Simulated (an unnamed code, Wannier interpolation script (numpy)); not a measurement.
# ZrRh: Hall response under strain, part 2 of 2

Aim: follow the Hall conductivities of ZrRh as the cell is strained.

unnamed code; PBE, plane waves, spinors with spin–orbit coupling; Wannier interpolation.

So far. Step 7 (Interpolation on dense meshes): The model follows the run's bands within 1.5 eV of the Fermi energy to 27 meV r.m.s. and 134 meV at worst, inside the 50 and 400 meV that were set as limits. Step 7 (Interpolation on dense meshes): On the meshes from coarse to fine the spin Hall component z:xy at 300 K reads 395, 385 and 387 (hbar/e) S/cm. The last step changes it by under 1 %, so at the Fermi energy the sum has settled for this model.

### 8. Self-consistent run, the unnamed code

Level of this step: PBE plane-wave DFT on spinors with spin-orbit coupling, PAW potentials (unnamed code).

The cell is changed (axial strain +0.080, counted from the unstrained cell), and the chain is run anew.

The cell differs from the one that the last finished run ended in (a 3.222 → 3.132 Å, b 3.222 → 3.132 Å, c 3.222 → 3.515 Å).

File input.yaml:

```yaml
crystal:
  lattice:
    - [3.13212521, 0.0, 0.0]
    - [0.0, 3.13212521, 0.0]
    - [0.0, 0.0, 3.5154]
  atoms:
    - { symbol: Zr, position: [0.5, 0.5, 0.5] }
    - { symbol: Rh, position: [0.0, 0.0, 0.0] }
kpoints:
  mp_grid: { grid: [7, 7, 6] }
  band_path:
    path:
      - [0.0, 0.0, 0.0]
      - [0.0, 0.5, 0.0]
      - [0.5, 0.5, 0.0]
      - [0.0, 0.0, 0.0]
      - [0.0, 0.0, 0.5]
      - [0.0, 0.5, 0.5]
    npoints: 15
scf:
  occupations: { method: fermi_dirac, width: 0.05 }
  n_extra_bands: 25
  max_iter: 120
hamiltonian:
  xc: pbe
magnetization:
  noncollinear: true
  spin_orbit: true
output:
  write_bands: true
  eigenvalues: true
checkpoint:
  write: ck
```

Started as:

```sh
$ dft run input.yaml --threads 4 --pin off --max-ram 9216MiB --backend cpu --events-out ev --progress --plain --runs-dir out
```

Numbers of over 12 decimals in the logs are rounded to 6 here.

The program printed:

```text
[...]
Crystal: 2 atoms, lattice volume = 34.487 Å³
Basis set: ecut = 420 eV, 675 PW (Γ)
Bands: 54, of which v1, the nominal top of the filled ones, is band 29 counted from 1 (28 counted from 0)
Symmetry: 16 space group operations + 16 with time reversal
[...]
k-points: 40 of 294
Projection manifold: j_resolved (fully-relativistic pseudo-atomic orbitals)
[...]
k-point 0: bands = [... 25 lower, 16.3131, 16.9275, 16.9275, 19.2592, 19.2592, 20.3807, 20.3807, 23.1432, ... 21 higher]
  k-point 1: bands = [... 25 lower, 16.3738, 17.0008, 17.0008, 18.8149, 18.8149, 20.1912, 20.1912, 22.1486, ... 21 higher]
  k-point 2: bands = [... 25 lower, 16.5336, 17.1594, 17.1594, 17.8489, 17.8489, 19.1726, 19.1726, 20.8151, ... 21 higher]
  k-point 39: bands = [... 25 lower, 16.5599, 16.6861, 16.6861, 17.5394, 17.5394, 18.4413, 18.4413, 23.0056, ... 21 higher]
[key lines of the parts left out:]
SCF converged after 9 iterations
Magnetization: |M| = 0.0000 μB,  M = (+0.0000, +0.0000, +0.0000) μB
Free energy (F): -10590.860145 eV
Fermi energy:    18.832559 eV
```

Run time: 4.5 s. Hardware: 4 threads of AMD EPYC 9R14 (Zen 4), shared host; peak memory 0.61 GiB; 17 s of CPU time.

This step gave:

```yaml
fermi_energy: 18.83 eV
```

The run, held to time reversal, converged; its Fermi energy lies at 18.83 eV on this program's zero.

### 9. Overlaps and projections

The Wannier step is made anew for this run.

Trial orbitals: Zr 5s, Zr 5p, Zr 4d, Rh 5s, Rh 5p and Rh 4d (36 spinor functions). The windows are counted from the Fermi energy of the run before: outer to 37.3 eV above it, frozen to 3.0 eV.

input.yaml, the sections that differ from step 8:

```yaml
kpoints:
  mp_grid: { grid: [7, 7, 6] }
checkpoint:
  read: ck
output:
  wannier:
    kmesh: [5, 5, 4]
    projections:
      - { species: Zr, l: s, shell: 5 }
      - { species: Zr, l: p, shell: 5 }
      - { species: Zr, l: d, shell: 4 }
      - { species: Rh, l: s, shell: 5 }
      - { species: Rh, l: p, shell: 5 }
      - { species: Rh, l: d, shell: 4 }
    seedname: w
    disentanglement: { window: [11.67, 56.11], frozen_window: [11.67, 21.83] }
# crystal, scf, hamiltonian, magnetization: as in step 8
```

The program printed:

```text
[...]
Crystal: 2 atoms, lattice volume = 34.487 Å³
Basis set: ecut = 420 eV, 675 PW (Γ)
Bands: 54, of which v1, the nominal top of the filled ones, is band 29 counted from 1 (28 counted from 0)
Symmetry: 16 space group operations + 16 with time reversal
[...]
k-points: 40 of 294
Projection manifold: j_resolved (fully-relativistic pseudo-atomic orbitals)
[...]
k-point 0: bands = [... 25 lower, 16.3131, 16.9274, 16.9274, 19.2593, 19.2593, 20.3807, 20.3807, 23.1433, ... 21 higher]
  k-point 1: bands = [... 25 lower, 16.3737, 17.0008, 17.0008, 18.8149, 18.8149, 20.1912, 20.1912, 22.1486, ... 21 higher]
  k-point 2: bands = [... 25 lower, 16.5336, 17.1594, 17.1594, 17.8489, 17.8489, 19.1726, 19.1726, 20.8151, ... 21 higher]
  k-point 39: bands = [... 25 lower, 16.5599, 16.6861, 16.6861, 17.5393, 17.5393, 18.4413, 18.4413, 23.0056, ... 21 higher]
[key lines of the parts left out:]
SCF converged after 3 iterations
Magnetization: |M| = 0.0000 μB,  M = (+0.0000, +0.0000, +0.0000) μB
Free energy (F): -10590.860145 eV
Fermi energy:    18.832564 eV
```

Elapsed: 15 s, on 4 threads; peak memory 0.96 GiB.

The run wrote the overlaps, projections and energies for the next step.

### 10. Sums over the zone

The script again builds its own model from the overlaps and sums it.

File berry.in:

```
seed = w
model = projections
fermi_energy = 18.83256
temperature = 300
threads = 4
electrons = 13
meshes = 20 20 16  45 45 36  70 70 56
reduce_mesh = true
outer_window = 11.67 55.73
frozen_window = 11.67 21.83
subspace_iterations = 15
spread_steps = 150
start = atomic
l_leaves_out = 2 5  # p shells of the metals
broadening = 0.1
bands_file = bands.tsv
path = 0 0 0  0 0.5 0  0.5 0.5 0  0 0 0  0 0 0.5  0 0.5 0.5
check_window = 1.5
```

Started as:

```sh
$ python berry.py berry.in
```

The program printed:

```text
Wannier interpolation of Berry-phase quantities

 bands 88, functions 36, k-points 100 (5 5 4), neighbours 6
 states in the outer window: 64 to 70; frozen: 16 to 22
 subspace: Omega_I = 34.3111 A^2 after 15 iterations; least singular value of the projections 4.02e-02; spread descent 150 steps; share on the trial orbitals 0.9880
 total spread 41.5212 A^2
   n      centre (A)                     spread (A^2)
   1    0.7113    1.5657    1.7577     1.4039
   2    2.4208    1.5664    1.7577     1.4039
   3    1.5661    1.5661    2.6925     1.3068
   4    1.5661    1.5660    0.8230     1.3070
   5    2.4208    1.5664    1.7577     1.4039
   6    0.7113    1.5657    1.7577     1.4039
[...]
sums are averaged over 32 operations of the point group (16 with time reversal)
 Fermi level of the model for 13 electrons at 300 K: 18.8140 eV (-19 meV from the typed one)

 bands on the path within 1.5 eV of the Fermi level: miss against the run's own, r.m.s. 17.4 meV, largest 78 meV (736 levels)
 model ready after 17 s

 anomalous Hall conductivity at the Fermi level (S/cm)
   mesh            T = 0: yz          zx          xy    |  T: yz          zx          xy       seconds   points summed
   20   20   16          0.0         0.0         0.0  |         0.0         0.0         0.0       3.2      6400
   45   45   36          0.0         0.0         0.0  |         0.0         0.0         0.0       3.7      7500
   70   70   56          0.0         0.0         0.0  |         0.0         0.0         0.0      13.5     28800
 mesh 20 20 16: spin Hall z:xy x:yz y:zx     374.9     221.9     265.5; orbital    1867.6    2448.5    3114.0; Nernst   0.000   0.000   0.000
 mesh 45 45 36: spin Hall z:xy x:yz y:zx     336.5     158.7     216.5; orbital    1923.0    2538.9    3044.3; Nernst   0.000   0.000   0.000
 mesh 70 70 56: spin Hall z:xy x:yz y:zx     367.4     189.1     247.4; orbital    1876.8    2514.8    3116.1; Nernst   0.000   0.000   0.000
 largest part removed by the averaging on the shifted mesh 20 20 16 (noise of model and mesh): ahc 5, shc 121, ohc 337

 at the Fermi level, T = 300 K: states below 12.999, density of states 2.042 /eV a cell
[...]
plasma energies xx yy zz (eV):    6.197    6.197    6.889
[...]
spin Hall conductivity ((hbar/e) S/cm); rows current, columns field
   x         0.0        0.0        0.0
             0.0        0.0      189.1
             0.0     -247.4        0.0
   y         0.0        0.0     -189.1
             0.0        0.0        0.0
           247.4        0.0        0.0
   z         0.0      367.4        0.0
          -367.4        0.0        0.0
             0.0        0.0        0.0
 orbital (atom-centred) Hall conductivity ((hbar/e) S/cm); rows current, columns field
   x         0.0        0.0        0.0
             0.0        0.0     2514.8
             0.0    -3116.1        0.0
   y         0.0        0.0    -2514.8
             0.0        0.0        0.0
          3116.1        0.0        0.0
   z         0.0     1876.8        0.0
         -1876.8        0.0        0.0
             0.0        0.0        0.0
[...]
done after 38 s
```

It took 38 s on 4 threads; peak memory 0.46 GiB; 1.8 min of CPU time.

The model follows the run's bands within 1.5 eV of the Fermi energy to 17 meV r.m.s. and 78 meV at worst, inside the 50 and 400 meV that were set as limits.

On the meshes from coarse to fine the spin Hall component z:xy at 300 K reads 375, 336 and 367 (hbar/e) S/cm. The last step changes it by about 8 %.

### 11. The runs together

| run | spin Hall conductivity ((hbar/e) S/cm) | miss along the path near the Fermi energy, r.m.s. (eV) | core-minutes |
| --- | --- | --- | --- |
| unstrained | 378 | 0.0276 | 2.7 |
| volume strain -0.030 | 387 | 0.0272 | 2.5 |
| axial strain +0.080 | 367 | 0.0174 | 3.9 |

The runs together, line z:xy. The spin Hall conductivity, z:xy by shift of the Fermi energy, zero at the neutral filling; values in (hbar/e) S/cm:

```csv
shift of the Fermi energy (eV),unstrained,volume strain -0.030,axial strain +0.080
-1.50,109,106,82
-1.40,110,110,82.1
-1.30,116,118,99.2
-1.20,130,139,92.8
-1.10,157,169,85.5
-1.00,184,169,94.1
-0.90,163,158,143
-0.80,180,186,166
-0.65,354,384,161
-0.55,816,877,158
-0.45,1037,994,173
-0.35,532,552,236
-0.25,508,525,440
-0.15,433,443,511
-0.05,378,390,330
0.00,378,387,367
0.05,371,379,485
0.15,347,354,698
0.25,306,319,701
0.35,252,276,588
0.45,160,204,401
0.55,4.7,55.4,376
0.65,-11.4,-14.9,307
0.80,104,129,171
0.90,210,228,152
1.00,326,360,163
1.10,260,291,185
1.20,349,323,52.2
1.30,34.3,219,65.9
1.40,-70.9,-44.6,-14.1
1.50,-161,-90.6,-79.8
```

The three components z:xy, x:yz and y:zx, in (ħ/e) S/cm:

```
                 run  z:xy  x:yz  y:zx
          unstrained   378   378   378
volume strain -0.030   387   387   387
 axial strain +0.080   367   189   247
```

### 12. What came out

```
spin Hall conductivity z:xy, unstrained           : 378 (hbar/e) S/cm
spin Hall conductivity z:xy, volume strain -0.030 : 387 (hbar/e) S/cm
spin Hall conductivity z:xy, axial strain +0.080  : 367 (hbar/e) S/cm
```

In words: The component that moves most, x:yz, spans 189 to 387 (ħ/e) S/cm over the 3 runs whose values stand, and z:xy spans 367 to 387. Atoms moved with the cell and were not relaxed. Some of the Wannier steps also ran the program's own minimisation, which adds to their cost and isn't used in the sums. Axial strain changes the main axis by the stated share at fixed volume. Only the intrinsic part is computed; wherever there are carriers, scattering adds side-jump and skew parts of either sign.

[Logs and program files are shortened in this print: banners, set-up blocks, solver, clock and traceback lines can be left out without a mark of their own.]

[Logs are printed without paths, hosts, clocks, repeated set-up lines and the standing remarks that a program may print on its own settings, such as how far it seeks lower states.]

[Hosts, paths, dates, database ids (printed as entryN), source tags and the programs' standing remarks are cut or masked in the printed files.]

[Where a cell is said to come from a database of computed structures, the database is the Materials Project.]

[Lattice constants of own cells that a recipe calls measured were typed without a cited source.]
